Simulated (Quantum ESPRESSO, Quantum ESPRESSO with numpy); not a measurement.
# ZnGaAsSe: band edges against volume, part 2 of 2

How do the gap and the masses of ZnGaAsSe follow its volume? The cell was relaxed beforehand at this level; its volume lies 4.9 % under that of the starting entry.

Quantum ESPRESSO 7.5; DFT PBEsol, scalar-relativistic, plane waves, GBRV ultrasoft pseudopotentials.

So far, gap (eV): step 4 (band edges, V/V0 = 1) 0.740; step 6 (cell volume -2.0 %) 0.860; step 8 (cell volume +2.0 %) 0.626; step 10 (cell volume -4.0 %) 0.982; step 12 (cell volume +4.0 %) 0.515.

## 14. Band edges, V/V0 = 0.94

bands.in reads:

```
 &control
  verbosity = 'high'
    calculation='bands',
    prefix='x',
    outdir='./tmp',
    pseudo_dir='./pseudo',
 /
 &system
  nbnd = 35
    ibrav=0,
    nat=4,
    ntyp=4,
    ecutwfc=45.0,
    ecutrho=270.0,
    occupations='smearing',
    smearing='gaussian',
    degauss=0.001,
 /
 &electrons
  diago_full_acc = .true.
  diago_thr_init = 1.0d-9
    conv_thr=1.0d-10,
    mixing_beta=0.7,
    electron_maxstep=100,
 /
  ATOMIC_SPECIES
 Zn     65.3800  Zn.upf
 Ga     69.7230  Ga.upf
 As     74.9216  As.upf
 Se     78.9710  Se.upf
CELL_PARAMETERS angstrom
     1.952998411    1.127564319    6.405561959
    -1.952998411    1.127564319    6.405561959
     0.000000000   -2.255128156    6.405562044
ATOMIC_POSITIONS crystal
 Zn     0.998280683   0.998280683   0.998280683
 Ga     0.501334073   0.501334073   0.501334073
 As     0.874856045   0.874856045   0.874856045
 Se     0.375528199   0.375528199   0.375528199
K_POINTS crystal
 159
   0.000000000  0.000000000  0.000000000 1
   0.002486635 -0.002486635  0.000000000 1
   0.001435659  0.001435659 -0.002871318 1
   0.008155815  0.008155815  0.008155815 1
   0.002773481 -0.000743152 -0.002030329 1
   0.000743152 -0.002773481  0.002030329 1
   0.007525348  0.004008716  0.005767032 1
  -0.004008716 -0.007525348 -0.005767032 1
      [... 151 more points cut here ...]
```

Command:

```console
$ OMP_NUM_THREADS=1 mpirun -n 8 pw.x -nk 8 -in bands.in > bands.out
```

Run time: 44 s. Hardware: 8 MPI ranks of AMD EPYC 9R14 (Zen 4), shared host; peak memory 0.17 GiB; 5.8 min of CPU time.

Principal masses from central differences at 0.008 and 0.03 1/Å; none where several bands meet, where no mass tensor could be fitted or where the gap at the point is too small for a parabola; 0.04 and 0.08 1/Å away from Γ, extrapolated to zero step, since the plane-wave count jumps with k. Band extrema:

```
      band  point  k1   k2   k3  valleys in the zone  degeneracy  E - E_VBM (eV)  direct gap there (eV)  m1 (m_e)  m2 (m_e)  m3 (m_e)  DOS mass of one valley (m_e)  conductivity mass (m_e)  non-parabolicity (1/eV)
conduction      Γ   0    0    0                    1           1           1.108                  1.108    0.0682    0.0682    0.0769                         0.071                   0.0709                     0.99
conduction      F   0  0.5  0.5                    3           1           1.414                  2.445     0.177     0.178     0.517                         0.253                    0.227                        -
   valence      Γ   0    0    0                    1           2               0                  1.108         -         -         -                             -                        -                        -
```

The gap is 1.108 eV, +368 meV against the first member of the series.

## 15. Cell, V/V0 = 1.06

The cell differs from the one that the last finished run ended in (a 6.791 → 7.068 Å, b 6.791 → 7.068 Å, c 6.791 → 7.068 Å).

relax.in reads:

```
 &control
    calculation='vc-relax',
    prefix='x',
    outdir='./tmp',
    pseudo_dir='./pseudo',
    tprnfor=.true.,
    tstress=.true.,
    forc_conv_thr=1.5d-04,
    etot_conv_thr=1.0d-06,
    nstep=40,
 /
 &system
    ibrav=0,
    nat=4,
    ntyp=4,
    ecutwfc=45.0,
    ecutrho=270.0,
    occupations='smearing',
    smearing='gaussian',
    degauss=0.001,
 /
 &electrons
    conv_thr=1.0d-10,
    mixing_beta=0.7,
    electron_maxstep=100,
 /
 &ions
 /
 &cell
    press_conv_thr=0.1,
    cell_dofree='shape',
 /
ATOMIC_SPECIES
 Zn     65.3800  Zn.upf
 Ga     69.7230  Ga.upf
 As     74.9216  As.upf
 Se     78.9710  Se.upf
CELL_PARAMETERS angstrom
     2.032899708    1.173695361    6.666641798
    -2.032899708    1.173695361    6.666641798
     0.000000000   -2.347390221    6.666641886
ATOMIC_POSITIONS crystal
 Zn     0.998147583   0.998147583   0.998147583
 Ga     0.501438583   0.501438583   0.501438583
 As     0.874745409   0.874745409   0.874745409
 Se     0.375667425   0.375667425   0.375667425
K_POINTS automatic
 9 9 9 0 0 0
```

Command:

```console
$ OMP_NUM_THREADS=1 mpirun -n 8 pw.x -nk 8 -in relax.in > relax.out
```

Run time: 3.2 min. Hardware: 8 MPI ranks; peak memory 0.18 GiB; 25 min of CPU time.

The pressure is -3.46 GPa.

## 16. Band edges, V/V0 = 1.06

bands.in reads:

```
 &control
  verbosity = 'high'
    calculation='bands',
    prefix='x',
    outdir='./tmp',
    pseudo_dir='./pseudo',
 /
 &system
  nbnd = 35
    ibrav=0,
    nat=4,
    ntyp=4,
    ecutwfc=45.0,
    ecutrho=270.0,
    occupations='smearing',
    smearing='gaussian',
    degauss=0.001,
 /
 &electrons
  diago_full_acc = .true.
  diago_thr_init = 1.0d-9
    conv_thr=1.0d-10,
    mixing_beta=0.7,
    electron_maxstep=100,
 /
  ATOMIC_SPECIES
 Zn     65.3800  Zn.upf
 Ga     69.7230  Ga.upf
 As     74.9216  As.upf
 Se     78.9710  Se.upf
CELL_PARAMETERS angstrom
     2.033012452    1.173760454    6.665902398
    -2.033012452    1.173760454    6.665902398
     0.000000000   -2.347520407    6.665902486
ATOMIC_POSITIONS crystal
 Zn     0.998038288   0.998038288   0.998038288
 Ga     0.501515281   0.501515281   0.501515281
 As     0.874655623   0.874655623   0.874655623
 Se     0.375789809   0.375789809   0.375789809
K_POINTS crystal
 159
   0.000000000  0.000000000  0.000000000 1
   0.002588512 -0.002588512  0.000000000 1
   0.001494478  0.001494478 -0.002988956 1
   0.008487291  0.008487291  0.008487291 1
   0.002887110 -0.000773599 -0.002113511 1
   0.000773599 -0.002887110  0.002113511 1
   0.007831775  0.004171066  0.006001421 1
  -0.004171066 -0.007831775 -0.006001421 1
      [... 151 more points cut here ...]
```

Command:

```console
$ OMP_NUM_THREADS=1 mpirun -n 8 pw.x -nk 8 -in bands.in > bands.out
```

Wall time 38 s (8 MPI ranks); peak memory 0.17 GiB; 5 min of CPU time.

Principal masses from central differences at 0.008 and 0.03 1/Å; none where several bands meet, where no mass tensor could be fitted or where the gap at the point is too small for a parabola; 0.04 and 0.08 1/Å away from Γ, extrapolated to zero step, since the plane-wave count jumps with k. Band extrema:

```
      band  point  k1   k2   k3  valleys in the zone  degeneracy  E - E_VBM (eV)  direct gap there (eV)  m1 (m_e)  m2 (m_e)  m3 (m_e)  DOS mass of one valley (m_e)  conductivity mass (m_e)  non-parabolicity (1/eV)
conduction      Γ   0    0    0                    1           1          0.4095                 0.4095    0.0284    0.0284    0.0429                        0.0326                    0.032                      2.1
conduction      F   0  0.5  0.5                    3           1           1.246                  2.095     0.138     0.156     0.837                         0.262                    0.202                        -
   valence      Γ   0    0    0                    1           2               0                 0.4095         -         -         -                             -                        -                        -
```

The gap is 0.409 eV, -331 meV against the first member of the series.

## 17. Cell, V/V0 = 0.91

The cell differs from the one that the last finished run ended in (a 7.067 → 6.717 Å, b 7.067 → 6.717 Å, c 7.067 → 6.717 Å).

Edit relax.in of step 15 so:

```diff
@@ -38,5 +38,5 @@
 CELL_PARAMETERS angstrom
-     2.032899708    1.173695361    6.666641798
-    -2.032899708    1.173695361    6.666641798
-     0.000000000   -2.347390221    6.666641886
+     1.932091972    1.115493979    6.336055361
+    -1.932091972    1.115493979    6.336055361
+     0.000000000   -2.230987481    6.336055445
 ATOMIC_POSITIONS crystal
```

Command:

```console
$ OMP_NUM_THREADS=1 mpirun -n 8 pw.x -nk 8 -in relax.in > relax.out
```

Wall time 3.1 min (8 MPI ranks); peak memory 0.17 GiB.

The pressure is 7.91 GPa.

## 18. Band edges, V/V0 = 0.91

bands.in reads:

```
 &control
  verbosity = 'high'
    calculation='bands',
    prefix='x',
    outdir='./tmp',
    pseudo_dir='./pseudo',
 /
 &system
  nbnd = 35
    ibrav=0,
    nat=4,
    ntyp=4,
    ecutwfc=45.0,
    ecutrho=270.0,
    occupations='smearing',
    smearing='gaussian',
    degauss=0.001,
 /
 &electrons
  diago_full_acc = .true.
  diago_thr_init = 1.0d-9
    conv_thr=1.0d-10,
    mixing_beta=0.7,
    electron_maxstep=100,
 /
  ATOMIC_SPECIES
 Zn     65.3800  Zn.upf
 Ga     69.7230  Ga.upf
 As     74.9216  As.upf
 Se     78.9710  Se.upf
CELL_PARAMETERS angstrom
     1.932049351    1.115469372    6.336334913
    -1.932049351    1.115469372    6.336334913
     0.000000000   -2.230938266    6.336334997
ATOMIC_POSITIONS crystal
 Zn     0.998371297   0.998371297   0.998371297
 Ga     0.501265476   0.501265476   0.501265476
 As     0.874915737   0.874915737   0.874915737
 Se     0.375446490   0.375446490   0.375446490
K_POINTS crystal
 159
   0.000000000  0.000000000  0.000000000 1
   0.002459962 -0.002459962  0.000000000 1
   0.001420260  0.001420260 -0.002840519 1
   0.008067672  0.008067672  0.008067672 1
   0.002743731 -0.000735180 -0.002008550 1
   0.000735180 -0.002743731  0.002008550 1
   0.007444161  0.003965250  0.005704706 1
  -0.003965250 -0.007444161 -0.005704706 1
      [... 151 more points cut here ...]
```

Command:

```console
$ OMP_NUM_THREADS=1 mpirun -n 8 pw.x -nk 8 -in bands.in > bands.out
```

Wall time 43 s (8 MPI ranks); peak memory 0.17 GiB.

Principal masses from central differences at 0.008 and 0.03 1/Å; none where several bands meet, where no mass tensor could be fitted or where the gap at the point is too small for a parabola; 0.04 and 0.08 1/Å away from Γ, extrapolated to zero step, since the plane-wave count jumps with k. Band extrema:

```
      band  point  k1   k2   k3  valleys in the zone  degeneracy  E - E_VBM (eV)  direct gap there (eV)  m1 (m_e)  m2 (m_e)  m3 (m_e)  DOS mass of one valley (m_e)  conductivity mass (m_e)  non-parabolicity (1/eV)
conduction      Γ   0    0    0                    1           1           1.302                  1.302    0.0805    0.0805    0.0835                        0.0815                   0.0815                     0.91
conduction      F   0  0.5  0.5                    3           1           1.438                  2.523     0.188     0.216     0.452                         0.264                    0.246                        -
   valence      Γ   0    0    0                    1           2               0                  1.302         -         -         -                             -                        -                        -
```

The gap is 1.302 eV, +562 meV against the first member of the series.

## 19. Cell, V/V0 = 0.88

The cell differs from the one that the last finished run ended in (a 6.718 → 6.643 Å, b 6.718 → 6.643 Å, c 6.718 → 6.643 Å).

Edit relax.in of step 17 so:

```diff
@@ -38,5 +38,5 @@
 CELL_PARAMETERS angstrom
-     1.932091972    1.115493979    6.336055361
-    -1.932091972    1.115493979    6.336055361
-     0.000000000   -2.230987481    6.336055445
+     1.910622506    1.103098575    6.265648918
+    -1.910622506    1.103098575    6.265648918
+     0.000000000   -2.206196679    6.265649001
 ATOMIC_POSITIONS crystal
```

Command:

```console
$ OMP_NUM_THREADS=1 mpirun -n 8 pw.x -nk 8 -in relax.in > relax.out
```

Run time: 3.1 min. Hardware: 8 MPI ranks; peak memory 0.17 GiB.

The pressure is 11.58 GPa.

## 20. Band edges, V/V0 = 0.88

bands.in reads:

```
 &control
  verbosity = 'high'
    calculation='bands',
    prefix='x',
    outdir='./tmp',
    pseudo_dir='./pseudo',
 /
 &system
  nbnd = 35
    ibrav=0,
    nat=4,
    ntyp=4,
    ecutwfc=45.0,
    ecutrho=270.0,
    occupations='smearing',
    smearing='gaussian',
    degauss=0.001,
 /
 &electrons
  diago_full_acc = .true.
  diago_thr_init = 1.0d-9
    conv_thr=1.0d-10,
    mixing_beta=0.7,
    electron_maxstep=100,
 /
  ATOMIC_SPECIES
 Zn     65.3800  Zn.upf
 Ga     69.7230  Ga.upf
 As     74.9216  As.upf
 Se     78.9710  Se.upf
CELL_PARAMETERS angstrom
     1.910754956    1.103175045    6.264780298
    -1.910754956    1.103175045    6.264780298
     0.000000000   -2.206349620    6.264780381
ATOMIC_POSITIONS crystal
 Zn     0.998481973   0.998481973   0.998481973
 Ga     0.501193013   0.501193013   0.501193013
 As     0.874971028   0.874971028   0.874971028
 Se     0.375352986   0.375352986   0.375352986
K_POINTS crystal
 159
   0.000000000  0.000000000  0.000000000 1
   0.002432849 -0.002432849  0.000000000 1
   0.001404606  0.001404606 -0.002809212 1
   0.007976566  0.007976566  0.007976566 1
   0.002713490 -0.000727077 -0.001986413 1
   0.000727077 -0.002713490  0.001986413 1
   0.007360568  0.003920000  0.005640284 1
  -0.003920000 -0.007360568 -0.005640284 1
      [... 151 more points cut here ...]
```

Command:

```console
$ OMP_NUM_THREADS=1 mpirun -n 8 pw.x -nk 8 -in bands.in > bands.out
```

Wall time 35 s (8 MPI ranks); peak memory 0.17 GiB; 4.7 min of CPU time.

Principal masses from central differences at 0.008 and 0.03 1/Å; none where several bands meet, where no mass tensor could be fitted or where the gap at the point is too small for a parabola; 0.04 and 0.08 1/Å away from Γ, extrapolated to zero step, since the plane-wave count jumps with k. Band extrema:

```
      band  point  k1   k2   k3  valleys in the zone  degeneracy  E - E_VBM (eV)  direct gap there (eV)  m1 (m_e)  m2 (m_e)  m3 (m_e)  DOS mass of one valley (m_e)  conductivity mass (m_e)  non-parabolicity (1/eV)
conduction      Γ   0    0    0                    1           1           1.499                  1.499    0.0903    0.0965    0.0965                        0.0944                   0.0944                     0.89
conduction      F   0  0.5  0.5                    3           1           1.439                  2.582     0.192     0.289     0.474                         0.297                    0.278                        -
   valence      Γ   0    0    0                    1           2               0                  1.499         -         -         -                             -                        -                        -
```

The gap is 1.439 eV, +699 meV against the first member of the series.

## 21. The series

This step: DFT PBEsol, scalar-relativistic, plane waves, GBRV ultrasoft pseudopotentials (Quantum ESPRESSO with numpy post-processing).

Volume imposed, shape and ions relaxed. Series, by row:

```
V/V0  strain of the first free axis  strain of the second free axis  pressure (GPa)  volume (Å³/atom)  gap (eV)  VBM  CBM  electron conductivity mass (m_e)  hole conductivity mass (m_e)
0.88                              -                               -           11.58             19.81     1.439    Γ    F                             0.278                         0.456
0.91                              -                               -            7.91             20.48     1.302    Γ    Γ                            0.0815                         0.474
0.94                              -                               -            4.81             21.16     1.108    Γ    Γ                            0.0709                         0.492
0.96                              -                               -            3.02             21.61    0.9817    Γ    Γ                            0.0642                         0.505
0.98                              -                               -            1.42             22.06    0.8595    Γ    Γ                            0.0576                         0.518
   1                              -                               -           -0.01             22.51    0.7401    Γ    Γ                            0.0511                         0.529
1.02                              -                               -           -1.29             22.96    0.6256    Γ    Γ                            0.0447                         0.542
1.04                              -                               -           -2.44             23.41    0.5152    Γ    Γ                            0.0383                         0.551
1.06                              -                               -           -3.46             23.86    0.4095    Γ    Γ                             0.032                         0.564
```

## 22. Outcome

```
V/V0 = 0.88 : gap 1.439 eV, electron conductivity mass 0.278 mₑ, pressure 11.6 GPa
V/V0 = 0.91 : gap 1.302 eV, electron conductivity mass 0.0815 mₑ, pressure 7.9 GPa
V/V0 = 0.94 : gap 1.108 eV, electron conductivity mass 0.0709 mₑ, pressure 4.8 GPa
V/V0 = 0.96 : gap 0.982 eV, electron conductivity mass 0.0642 mₑ, pressure 3.0 GPa
V/V0 = 0.98 : gap 0.860 eV, electron conductivity mass 0.0576 mₑ, pressure 1.4 GPa
V/V0 = 1    : gap 0.740 eV, electron conductivity mass 0.0511 mₑ, pressure 0.0 GPa
V/V0 = 1.02 : gap 0.626 eV, electron conductivity mass 0.0447 mₑ, pressure -1.3 GPa
V/V0 = 1.04 : gap 0.515 eV, electron conductivity mass 0.0383 mₑ, pressure -2.4 GPa
V/V0 = 1.06 : gap 0.409 eV, electron conductivity mass 0.032 mₑ, pressure -3.5 GPa
```

What this shows: A parabola through the 5 volumes nearest rest with the conduction minimum at Γ gives dE_g/dlnV = -5.83 eV at V/V0 = 1, and the pressures give a bulk modulus of 68 GPa there, so the gap moves by 86 meV/GPa. The structure type is kept, and no dislocations or phase changes relieve the strain. Masses in the series are curvatures where the edge is a single band and thermal averages where it is degenerate or crowded, so they are not all alike in kind. Semilocal functionals usually give gaps that are too small, and light masses that are too light along with them. Spin–orbit coupling is left out, which can shift and split bands of the heavier elements.

[Launcher and loader lines and one remark on files are left out of these logs.]

[Logs are printed without paths, hosts, clocks, repeated set-up lines and the standing remarks that a program may print on its own settings, such as how far it seeks lower states.]

[Hosts, paths, dates, database ids (printed as entryN), source tags and the programs' standing remarks are cut or masked in the printed files.]
